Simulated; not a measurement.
## Magnetic state of Cobalt from several starts

Aim: find out whether Cobalt carries moments, and which collinear order costs least.

Program: an electronic-structure code. Level of theory: PBEsol; plane-wave spin-polarised DFT, collinear, PAW, self-consistent single point; PAW set soft_1. Results are calculated unless marked as measured.

In doubt: warnings of the run leave room for a lower electronic state (step 6), so energies may not be the lowest and differences between runs may mislead.

## 1. The starting structure

It takes space group P6_3/mmc (No. 194, hexagonal). The conventional cell has a = 2.507 Å, b = 2.507 Å, c = 4.070 Å, α = 90.00°, β = 90.00°, γ = 120.00°. Nearest to Co lie 12 Co at 2.50 to 2.51 Å.

## 2. Order 1, typed as ferro ++

The first start has every moment pointing the same way.

The input, input.yaml:

```yaml
crystal:
  lattice:
    - [2.5074, 0.0, 0.0]
    - [-1.2537, 2.1714720974, 0.0]
    - [0.0, 0.0, 4.0699]
  atoms:
    - { symbol: Co, position: [0.3333333333, 0.6666666667, 0.25], spin: 2.0 }
    - { symbol: Co, position: [0.6666666667, 0.3333333333, 0.75], spin: 2.0 }
magnetization:
  spin_polarized: true
kpoints:
  mp_grid: { grid: [18, 18, 10] }
hamiltonian:
  xc: pbesol
  pseudopotentials: { kind: paw, paw: { folder: soft_1 }, xc_functional: pbe }
scf:
  occupations: { method: fermi_dirac, width: 0.1 }
  lower_state_search: "off"
checkpoint:
  write: ground.run
  compress: false
  write_wavefunctions: false
  write_every: 100000
```

Run with:

```bash
$ dft run input.yaml --threads 4 --pin off --max-ram 8192MiB --backend cpu --events-out ev --progress --plain --runs-dir out
```

Numbers of over 12 decimals in the logs are rounded to 6 here.

The program printed:

```text
Engine: dft, aarch64-unknown-linux-gnu
Pseudopotentials: kind: paw
Pseudopotential: Co, paw, valence charge 17, recommended cutoff 420 eV (normal), soft_1/Co.paw
Functional definition: PBEsol
  exchange = pbesol_x
  correlation = pbesol_c
Crystal: 2 atoms, lattice volume = 22.160 Å³
Basis set: ecut = 420 eV, 415 PW (Γ)
Bands: 23, of which v1, the nominal top of the filled ones, is band 17 counted from 1 (16 counted from 0)
Symmetry: 24 space group operations
Space group: P63/mmc (ITA 194), of the structure as read, at distance tolerance 2.8e-5 Å
Magnetic group: BNS 194.263 (UNI 1493), of the structure as read, at distance tolerance 2.8e-5 Å
k-points: 222 of 3240
Non-local potential: Co, projectors of the file, l = 0: 3, l = 1: 2, l = 2: 3, l = 3: 1
PAW form: soft (Blöchl's): semilocal exchange-correlation on the pseudo side does not see the compensation charge
PAW frozen core: Co, regenerated for the run's functional, and the local potential with it (the file was generated under x = pbe(κ = 0.804, μ = 0.219515), c = pbe(β = 0.066725))
PAW one-centre angular grid: Co, 590 points (default); XC on 64 Gauss nodes
Initial density: superposition of atomic densities (chi_scale 0.1, normalization cell)
Starting moments: Σ|m| = 4 μB on 2 of 2 sites
Initial wavefunctions: pseudopotential atomic-orbital guess
Functional: x = pbesol(κ = 0.804, μ = 0.123457), c = pbesol(β = 0.046)
iter 1 solved again at ethr=7.33e-4 eV; its pass at ethr=3.10e-3 eV (dr2=2.49e-1 eV) is discarded
SCF iter   1: F=—  HF=-10185.778662 eV  |F-HF|=—  |Δ(HF+E_count)|=         —  Δρ=2.60e-2 (↑2.53e-2 ↓2.60e-2)  dr2=2.51e-1  dr2_m=5.95e-2  M=3.338 μB ∫|m|=3.428 μB  β_m=0.30  ethr=7.33e-4  ⟨swp⟩=1.0  Hψ=52934  notcnv=0
preconditioner: auto → none  [metal: Δε(μ)=0.012 eV  Ē_g=9.255 eV  σ=0.100 eV  W_gap=0.03  n_scr=8 (ndim 8)  ℏωp=33.5 eV  f_vac=0.000  D(μ)=1.94/eV (n_scr^D=22)  sad-step TF]
SCF iter   2: F=—  HF=-10185.808540 eV  |F-HF|=—  |Δ(HF+E_count)|=   2.99e-2  Δρ=1.60e-2 (↑1.54e-2 ↓1.60e-2)  dr2=2.24e-2  dr2_m=3.28e-2  M=3.297 μB ∫|m|=3.433 μB  β_m=0.30  ethr=7.33e-4  ⟨swp⟩=2.2  Hψ=16567  notcnv=0
SCF iter   3: F=—  HF=-10185.874504 eV  |F-HF|=—  |Δ(HF+E_count)|=   6.60e-2  Δρ=1.26e-2 (↑1.26e-2 ↓1.23e-2)  dr2=1.60e-2  dr2_m=1.83e-2  M=3.274 μB ∫|m|=3.446 μB  β_m=0.30  ethr=6.60e-5  ⟨swp⟩=1.8  Hψ=14033  notcnv=0
SCF iter   4: F=—  HF=-10185.926730 eV  |F-HF|=—  |Δ(HF+E_count)|=   5.22e-2  Δρ=7.97e-3 (↑7.97e-3 ↓7.19e-3)  dr2=3.75e-3  dr2_m=1.02e-2  M=3.252 μB ∫|m|=3.452 μB  β_m=0.30  ethr=4.70e-5  ⟨swp⟩=2.0  Hψ=16687  notcnv=0  defer=1
SCF iter   5: F=—  HF=-10185.941183 eV  |F-HF|=—  |Δ(HF+E_count)|=   1.45e-2  Δρ=6.22e-3 (↑6.22e-3 ↓5.16e-3)  dr2=2.13e-3  dr2_m=5.76e-3  M=3.244 μB ∫|m|=3.466 μB  β_m=0.30  ethr=1.10e-5  ⟨swp⟩=1.5  Hψ=11358  notcnv=0  defer=1
SCF iter   6: F=—  HF=-10185.948963 eV  |F-HF|=—  |Δ(HF+E_count)|=   7.78e-3  Δρ=4.19e-3 (↑3.98e-3 ↓4.19e-3)  dr2=1.94e-5  dr2_m=3.39e-3  M=3.238 μB ∫|m|=3.478 μB  β_m=0.30  ethr=6.27e-6  ⟨swp⟩=1.5  Hψ=11782  notcnv=0  defer=1
Mixer restart at iter 6: flushing history
spin-set hold released at iteration 6 (site moments contracting): the magnetisation degrees of freedom join the quasi-Newton model from the next iteration; the mixer history was flushed
SCF iter   7: F=—  HF=-10185.953411 eV  |F-HF|=—  |Δ(HF+E_count)|=   4.45e-3  Δρ=3.27e-3 (↑3.16e-3 ↓3.27e-3)  dr2=2.37e-6  dr2_m=2.10e-3  M=3.234 μB ∫|m|=3.487 μB  β_m=0.65  ethr=5.71e-8  ⟨swp⟩=2.1  Hψ=18266  notcnv=0  defer=1
SCF iter   8: F=—  HF=-10185.959302 eV  |F-HF|=—  |Δ(HF+E_count)|=   5.89e-3  Δρ=1.83e-3 (↑5.99e-4 ↓1.83e-3)  dr2=1.97e-4  dr2_m=2.98e-4  M=3.226 μB ∫|m|=3.522 μB  β_m=0.82  ethr=6.97e-9  ⟨swp⟩=3.1  Hψ=22429  notcnv=0  defer=1
SCF iter   9: F=—  HF=-10185.959634 eV  |F-HF|=—  |Δ(HF+E_count)|=   3.32e-4  Δρ=2.15e-3 (↑2.15e-3 ↓9.62e-4)  dr2=1.21e-3  dr2_m=7.14e-5  M=3.226 μB ∫|m|=3.527 μB  β_m=0.69  ethr=6.97e-9  ⟨swp⟩=3.4  Hψ=25828  notcnv=0  defer=1  recentre
SCF iter  10: F=—  HF=-10185.959377 eV  |F-HF|=—  |Δ(HF+E_count)|=   2.57e-4  Δρ=1.02e-4 (↑1.02e-4 ↓9.05e-5)  dr2=1.93e-7  dr2_m=1.79e-6  M=3.229 μB ∫|m|=3.536 μB  β_m=0.77  ethr=6.97e-9  ⟨swp⟩=3.1  Hψ=23147  notcnv=0  defer=1
SCF iter  11: F=—  HF=-10185.959381 eV  |F-HF|=—  |Δ(HF+E_count)|=   4.16e-6  Δρ=3.75e-5 (↑2.81e-5 ↓3.75e-5)  dr2=2.53e-8  dr2_m=2.12e-7  M=3.229 μB ∫|m|=3.535 μB  β_m=0.89  ethr=2.94e-10  ⟨swp⟩=3.1  Hψ=25010  notcnv=0
SCF iter  12: F=-10185.959381 eV  HF=-10185.959381 eV  |F-HF|=9.16e-9  |Δ(HF+E_count)|=   4.52e-7  Δρ=4.88e-6 (↑4.88e-6 ↓4.74e-6)  dr2=9.24e-9  dr2_m=4.13e-10  M=3.229 μB ∫|m|=3.534 μB  ethr=7.45e-11  ⟨swp⟩=3.0  Hψ=23527  notcnv=0
SCF 1 converged in 12 iterations: F = -10185.959381 eV  dr2 = 9.24e-9
  greatest PAW one-centre occupation: 1.001 electrons in one spin orbital (limit 2), on the Co atom at site 1 (counted from 0), in its partial waves of l = 1
SCF converged after 12 iterations
Magnetization: 3.2292 μB (18.6146 up, 15.3854 down)
Absolute magnetization: 3.5377 μB (∫|ρ↑−ρ↓|, with the PAW one-centre terms)
Spin contamination: 0.0535 ħ² per cell (⟨S²⟩ above its minimum at these occupations)
Per-site moments (μB) at R_I (Å): [(1.684815, 1.030153), (1.684815, 1.030153)]
Free energy (F): -10185.959381 eV
Harris-Foulkes:  -10185.959381 eV  (|F-HF|=9.16e-9)
Internal energy: -10185.897141 eV  (E = F + TS)
E sigma→0 (E₀):  -10185.928261 eV
Entropy (-TS):   -0.062240 eV (-31.120 meV/atom)
Fermi energy:    18.057102 eV
--- Per-component energies (eV) ---
  E_band       = -505.512799
  E_kinetic    = 582.738414
  E_local      = -5359.779607  (includes V_loc(G=0)·N_el)
  E_nonlocal   = 870.534077
  E_hartree    = 2370.392142
  E_xc         = -183.120652
  E_vxc        = -236.532107  (∫ρ·V_xc dr)
  E_paw        = -3075.763912  (= ΣΔE_a)
  E_vpaw       = -1103.266580  (= ΣTr[D̂ρ^β])
  E_aug_tail   = -0.000037  (compensation charges beyond the density's cutoff)
  E_ewald      = -5391.274405
  E_core_change = 0.376839  (= ΣΔE_core)
  E_smearing   = -0.062240  (= −TS)
  E_closure    = 0.000000  (closes the sum)
  Σ components = -10185.959381   (vs F -10185.959381, Δ=0.00e0)
```

Wall time 4.6 s (4 threads of Arm Neoverse V1, shared host); peak memory 0.39 GiB.

Site moment by atom:

```
atom  site moment (μB)
 Co1              1.68
 Co2              1.68
```

The run ends ferromagnetic, with moments up to 1.68 μB.

## 3. Run 2 (antiferro +−)

Opposed moments come next; the k mesh has the same density, so that energies compare.

Edit input.yaml of step 2 so:

```diff
@@ -7,3 +7,3 @@
     - { symbol: Co, position: [0.3333333333, 0.6666666667, 0.25], spin: 2.0 }
-    - { symbol: Co, position: [0.6666666667, 0.3333333333, 0.75], spin: 2.0 }
+    - { symbol: Co, position: [0.6666666667, 0.3333333333, 0.75], spin: -2.0 }
 magnetization:
```

The program printed:

```text
[...]
Crystal: 2 atoms, lattice volume = 22.160 Å³
Basis set: ecut = 420 eV, 415 PW (Γ)
Bands: 23, of which v1, the nominal top of the filled ones, is band 17 counted from 1 (16 counted from 0)
Symmetry: 12 space group operations
[...]
k-points: 222 of 3240 (time reversal used)
[...]
Starting moments: Σ|m| = 4 μB on 2 of 2 sites
Starting magnetic order: antiferromagnet; an inversion exchanges its spin sublattices: spin-degenerate at every k-point
[...]
SCF iter  23: F=-10185.552519 eV  HF=-10185.552519 eV  |F-HF|=1.65e-8  |Δ(HF+E_count)|=   3.76e-8  Δρ=6.15e-6 (↑6.15e-6 ↓5.67e-6)  dr2=1.89e-8  dr2_m=2.67e-9  M=0.000 μB ∫|m|=1.773 μB  ethr=2.94e-10  ⟨swp⟩=1.2  Hψ=22377  notcnv=0
The SCF converged. Along the directions that its mixing steps explored, a Ritz value of the dielectric operator 1 − χ₀K read negative at each of the last 4 readings (its real part and the size of its imaginary part sum to between -0.39 and -0.27).
SCF 1 converged in 23 iterations: F = -10185.552519 eV  dr2 = 1.89e-8
[...]
No search for a lower state was made along the close's negative reading: the deck asks for none (scf.lower_state_search: off) (following: asked_to_warn; scf.lower_state_search in the input reference).
SCF converged after 23 iterations
Magnetization: 0.0001 μB (17.0001 up, 16.9999 down)
Absolute magnetization: 1.7730 μB (∫|ρ↑−ρ↓|, with the PAW one-centre terms)
[...]
Per-site moments (μB) at R_I (Å): [(0.867361, 1.030153), (-0.867254, 1.030153)]
Free energy (F): -10185.552519 eV
[...]
Internal energy: -10185.377376 eV  (E = F + TS)
E sigma→0 (E₀):  -10185.464948 eV
Entropy (-TS):   -0.175143 eV (-87.571 meV/atom)
Fermi energy:    18.017498 eV
[...]
```

Run time: 12 s. Hardware: 4 threads; peak memory 0.46 GiB; 47 s of CPU time.

Site moment by atom:

```
atom  site moment (μB)
 Co1             0.867
 Co2            -0.867
```

The run ends antiferromagnetic, with moments up to 0.867 μB, 203 meV an atom above the first run in free energy.

## 4. Start 3: antiferro q=(0,0,1/2) +−+−

Wavevectors q are in fractions of the reciprocal vectors of the first cell as typed.

This order needs a doubled cell of 4 atoms.

input.yaml, the sections that differ from step 3:

```yaml
crystal:
  lattice:
    - [2.5074, 0.0, 0.0]
    - [-1.2537, 2.1714720974, 0.0]
    - [0.0, 0.0, 8.1398]
  atoms:
    - { symbol: Co, position: [0.3333333333, 0.6666666667, 0.125], spin: 2.0 }
    - { symbol: Co, position: [0.3333333333, 0.6666666667, 0.625], spin: -2.0 }
    - { symbol: Co, position: [0.6666666667, 0.3333333333, 0.375], spin: 2.0 }
    - { symbol: Co, position: [0.6666666667, 0.3333333333, 0.875], spin: -2.0 }
kpoints:
  mp_grid: { grid: [18, 18, 5] }
# magnetization, hamiltonian, scf, checkpoint: as in step 3
```

The program printed:

```text
[...]
Crystal: 4 atoms, lattice volume = 44.319 Å³
Basis set: ecut = 420 eV, 873 PW (Γ)
Bands: 46, of which v1, the nominal top of the filled ones, is band 34 counted from 1 (33 counted from 0)
[... 1 set-up line as in the run before ...]
[...]
k-points: 165 of 1620
[...]
Starting moments: Σ|m| = 8 μB on 4 of 4 sites
[...]
Absolute magnetization: 6.0804 μB (∫|ρ↑−ρ↓|, with the PAW one-centre terms)
[...]
Per-site moments (μB) at R_I (Å): [(1.471525, 1.030153), (-1.471525, 1.030153), (1.471525, 1.030153), (-1.471525, 1.030153)]
Free energy (F): -20371.457810 eV
[...]
Internal energy: -20371.265847 eV  (E = F + TS)
E sigma→0 (E₀):  -20371.361829 eV
Entropy (-TS):   -0.191963 eV (-47.991 meV/atom)
Fermi energy:    18.098026 eV
[...]
[key lines of the parts left out:]
SCF converged after 14 iterations
Magnetization: 0.0000 μB (34.0000 up, 34.0000 down)
```

It took 7.4 s on 4 threads; peak memory 0.61 GiB.

Site moment by atom:

```
atom  site moment (μB)
 Co1              1.47
 Co2             -1.47
 Co3              1.47
 Co4             -1.47
```

The run ends antiferromagnetic, with moments up to 1.47 μB, 115 meV an atom above the first run in free energy.

## 5. Order 4, typed as antiferro q=(0,1/2,1/2) +−+−

A self-consistent run from these starting moments shows which magnetic state they lead to.

The cell is doubled to 4 atoms to hold this order.

This run holds the same structure in another cell (b 2.507 → 5.015 Å, c 8.140 → 4.780 Å, α 90.0 → 58.4°, β 90.0 → 105.2°).

input.yaml, the sections that differ from step 4:

```yaml
crystal:
  lattice:
    - [2.5074, 0.0, 0.0]
    - [-2.5074, 4.3429441948, 0.0]
    - [-1.2537, 2.1714720974, 4.0699]
  atoms:
    - { symbol: Co, position: [0.3333333333, 0.2083333333, 0.25], spin: 2.0 }
    - { symbol: Co, position: [0.3333333333, 0.7083333333, 0.25], spin: -2.0 }
    - { symbol: Co, position: [0.6666666667, 0.7916666666, 0.75], spin: 2.0 }
    - { symbol: Co, position: [0.6666666667, 0.2916666666, 0.75], spin: -2.0 }
kpoints:
  mp_grid: { grid: [20, 10, 20] }
# magnetization, hamiltonian, scf, checkpoint: as in step 4
```

The program printed:

```text
[...]
Crystal: 4 atoms, lattice volume = 44.319 Å³
Basis set: ecut = 420 eV, 847 PW (Γ)
Bands: 46, of which v1, the nominal top of the filled ones, is band 34 counted from 1 (33 counted from 0)
Symmetry: 4 space group operations
[...]
k-points: 1062 of 4000
[...]
Starting moments: Σ|m| = 8 μB on 4 of 4 sites
[...]
SCF iter  20: F=-20371.106003 eV  HF=-20371.106003 eV  |F-HF|=1.88e-8  |Δ(HF+E_count)|=   1.63e-7  Δρ=7.55e-6 (↑7.55e-6 ↓7.55e-6)  dr2=2.36e-8  dr2_m=7.34e-9  M=0.000 μB ∫|m|=2.977 μB  ethr=1.99e-11  ⟨swp⟩=3.2  Hψ=129755  notcnv=0
SCF 1 converged in 20 iterations: F = -20371.106003 eV  dr2 = 2.36e-8
[...]
SCF converged after 20 iterations
Magnetization: 0.0000 μB (34.0000 up, 34.0000 down)
Absolute magnetization: 2.9775 μB (∫|ρ↑−ρ↓|, with the PAW one-centre terms)
[...]
Per-site moments (μB) at R_I (Å): [(0.729065, 1.030153), (-0.729065, 1.030153), (0.729065, 1.030153), (-0.729065, 1.030153)]
Free energy (F): -20371.106003 eV
[...]
Internal energy: -20370.756935 eV  (E = F + TS)
E sigma→0 (E₀):  -20370.931469 eV
Entropy (-TS):   -0.349068 eV (-87.267 meV/atom)
Fermi energy:    17.985433 eV
[...]
```

Run time: 65 s. Hardware: 4 threads; peak memory 2.3 GiB.

The run ends antiferromagnetic, with moments up to 0.729 μB, 203 meV an atom above the first run in free energy.

## 6. Run 5 (antiferro q=(0,1/2,0) +−−+)

A self-consistent run from these starting moments shows which magnetic state they lead to.

The cell is doubled to 4 atoms to hold this order.

This run holds the same structure in another cell (c 4.780 → 4.070 Å, α 58.4 → 90.0°, β 105.2 → 90.0°).

input.yaml, the sections that differ from step 5:

```yaml
crystal:
  lattice:
    - [2.5074, 0.0, 0.0]
    - [-2.5074, 4.3429441948, 0.0]
    - [0.0, 0.0, 4.0699]
  atoms:
    - { symbol: Co, position: [0.3333333333, 0.3333333334, 0.25], spin: 2.0 }
    - { symbol: Co, position: [0.3333333333, 0.8333333333, 0.25], spin: -2.0 }
    - { symbol: Co, position: [0.6666666667, 0.1666666666, 0.75], spin: -2.0 }
    - { symbol: Co, position: [0.6666666667, 0.6666666666, 0.75], spin: 2.0 }
kpoints:
  mp_grid: { grid: [18, 9, 10] }
# magnetization, hamiltonian, scf, checkpoint: as in step 5
```

The program printed:

```text
[...]
Crystal: 4 atoms, lattice volume = 44.319 Å³
Basis set: ecut = 420 eV, 843 PW (Γ)
Bands: 46, of which v1, the nominal top of the filled ones, is band 34 counted from 1 (33 counted from 0)
Symmetry: 8 space group operations
[...]
k-points: 300 of 1620
[...]
Starting moments: Σ|m| = 8 μB on 4 of 4 sites
[...]
Per-site moments (μB) at R_I (Å): [(-3.875428888546404e-5, 1.030153), (3.133023339808199e-5, 1.030153), (3.133023339816602e-5, 1.030153), (-3.8754288885360155e-5, 1.030153)]
Free energy (F): -20371.083544 eV
[...]
Internal energy: -20370.699499 eV  (E = F + TS)
E sigma→0 (E₀):  -20370.891521 eV
Entropy (-TS):   -0.384045 eV (-96.011 meV/atom)
Fermi energy:    17.951694 eV
[...]
[key lines of the parts left out:]
SCF converged after 34 iterations
Magnetization: -0.0000 μB (34.0000 up, 34.0000 down)
```

Wall time 55 s (4 threads); peak memory 0.97 GiB; 3.5 min of CPU time.

The run ends non-magnetic by the rule used here (no moment over 0.15 μB; the largest is 0.000), 209 meV an atom above the first run in free energy.

## 7. Energies of the orders

Lowest of the starts tried; no proof of the ground state; «order kept» is no where a typed moment turned over or fell under 0.15 μB. Ranking, by row:

```
                 typed order        final state  order kept  energy over the lowest (meV an atom)  energy (meV a magnetic atom)  largest moment (μB)  net moment (μB a cell)  atoms
                    ferro ++      ferromagnetic         yes                                     0                             0                1.685                   3.229      2
  antiferro q=(0,0,1/2) +-+-  antiferromagnetic         yes                                 115.2                         115.2                1.472                       0      4
antiferro q=(0,1/2,1/2) +-+-  antiferromagnetic         yes                                 203.2                         203.2                0.729                       0      4
                antiferro +-  antiferromagnetic         yes                                 203.4                         203.4                0.867                       0      2
  antiferro q=(0,1/2,0) +--+       non-magnetic          no                                 208.8                         208.8                    0                       0      4
```

## 8. Check by the couplings

Couplings from a run on the lowest state (constrained moments), the nearest shells, then any above a tenth of the largest J:

```
 pair  distance (Å)  mean J (meV)  range within the shell (meV)
Co–Co          2.50          18.6                             0
Co–Co          2.51          17.0                             0
Co–Co          3.54          1.78                             0
Co–Co          4.07          4.56                             0
Co–Co          4.34          1.25                          0.36
Co–Co          4.78         -1.17                             0
Co–Co          5.01         -2.13                             0
Co–Co          5.60         0.243                             0
```

With E = −Σ J e·e over ordered pairs, summed pair by pair out to 7.93 Å, the orders cost (meV a magnetic atom):

```
                 typed order  self-consistent  from the couplings
                    ferro ++              0.0                 0.0
  antiferro q=(0,0,1/2) +-+-            115.2               127.3
antiferro q=(0,1/2,1/2) +-+-            203.2               290.5
                antiferro +-            203.4               266.0
```

## 9. Results

* lowest state found: ferromagnetic (typed ferro ++)
* largest site moment in that state: 1.68 μB
* net moment a cell in that state: 3.23 μB
* next state: antiferromagnetic, 115 meV a magnetic atom higher

In words: Of the runs that finished, the ferromagnetic state from the start «ferro ++» lies lowest, with moments up to 1.68 μB, 115 meV a magnetic atom below the next, an antiferromagnetic state. 1 of 5 starts lost or turned typed moments, so their energies belong to the state reached, not the one typed. The couplings rank the orders otherwise than the self-consistent runs; why was not tested.

To bear in mind: The k meshes of the cells are not all equivalent, which blurs small differences. Only free energies at a smearing of 0.1 eV are compared; with states at the Fermi level the differences shift at zero width. Only 5 distinct end states were reached, which is no proof of the ground state: further patterns and wavevectors are not in the ranking. The cell is a database entry; whether it is the phase that this substance takes at low temperature was not checked, so the results belong to this structure alone. The program's own search for lower states was off in the run that this rests on.

[Logs and program files are shortened in this print: banners, set-up blocks, solver, clock and traceback lines can be left out without a mark of their own.]

[Logs are printed without paths, hosts, clocks, repeated set-up lines and the standing remarks that a program may print on its own settings, such as how far it seeks lower states.]

[Hosts, paths, dates, database ids (printed as entryN), source tags and the programs' standing remarks are cut or masked in the printed files.]

[Where a cell is said to come from a database of computed structures, the database is the Materials Project.]
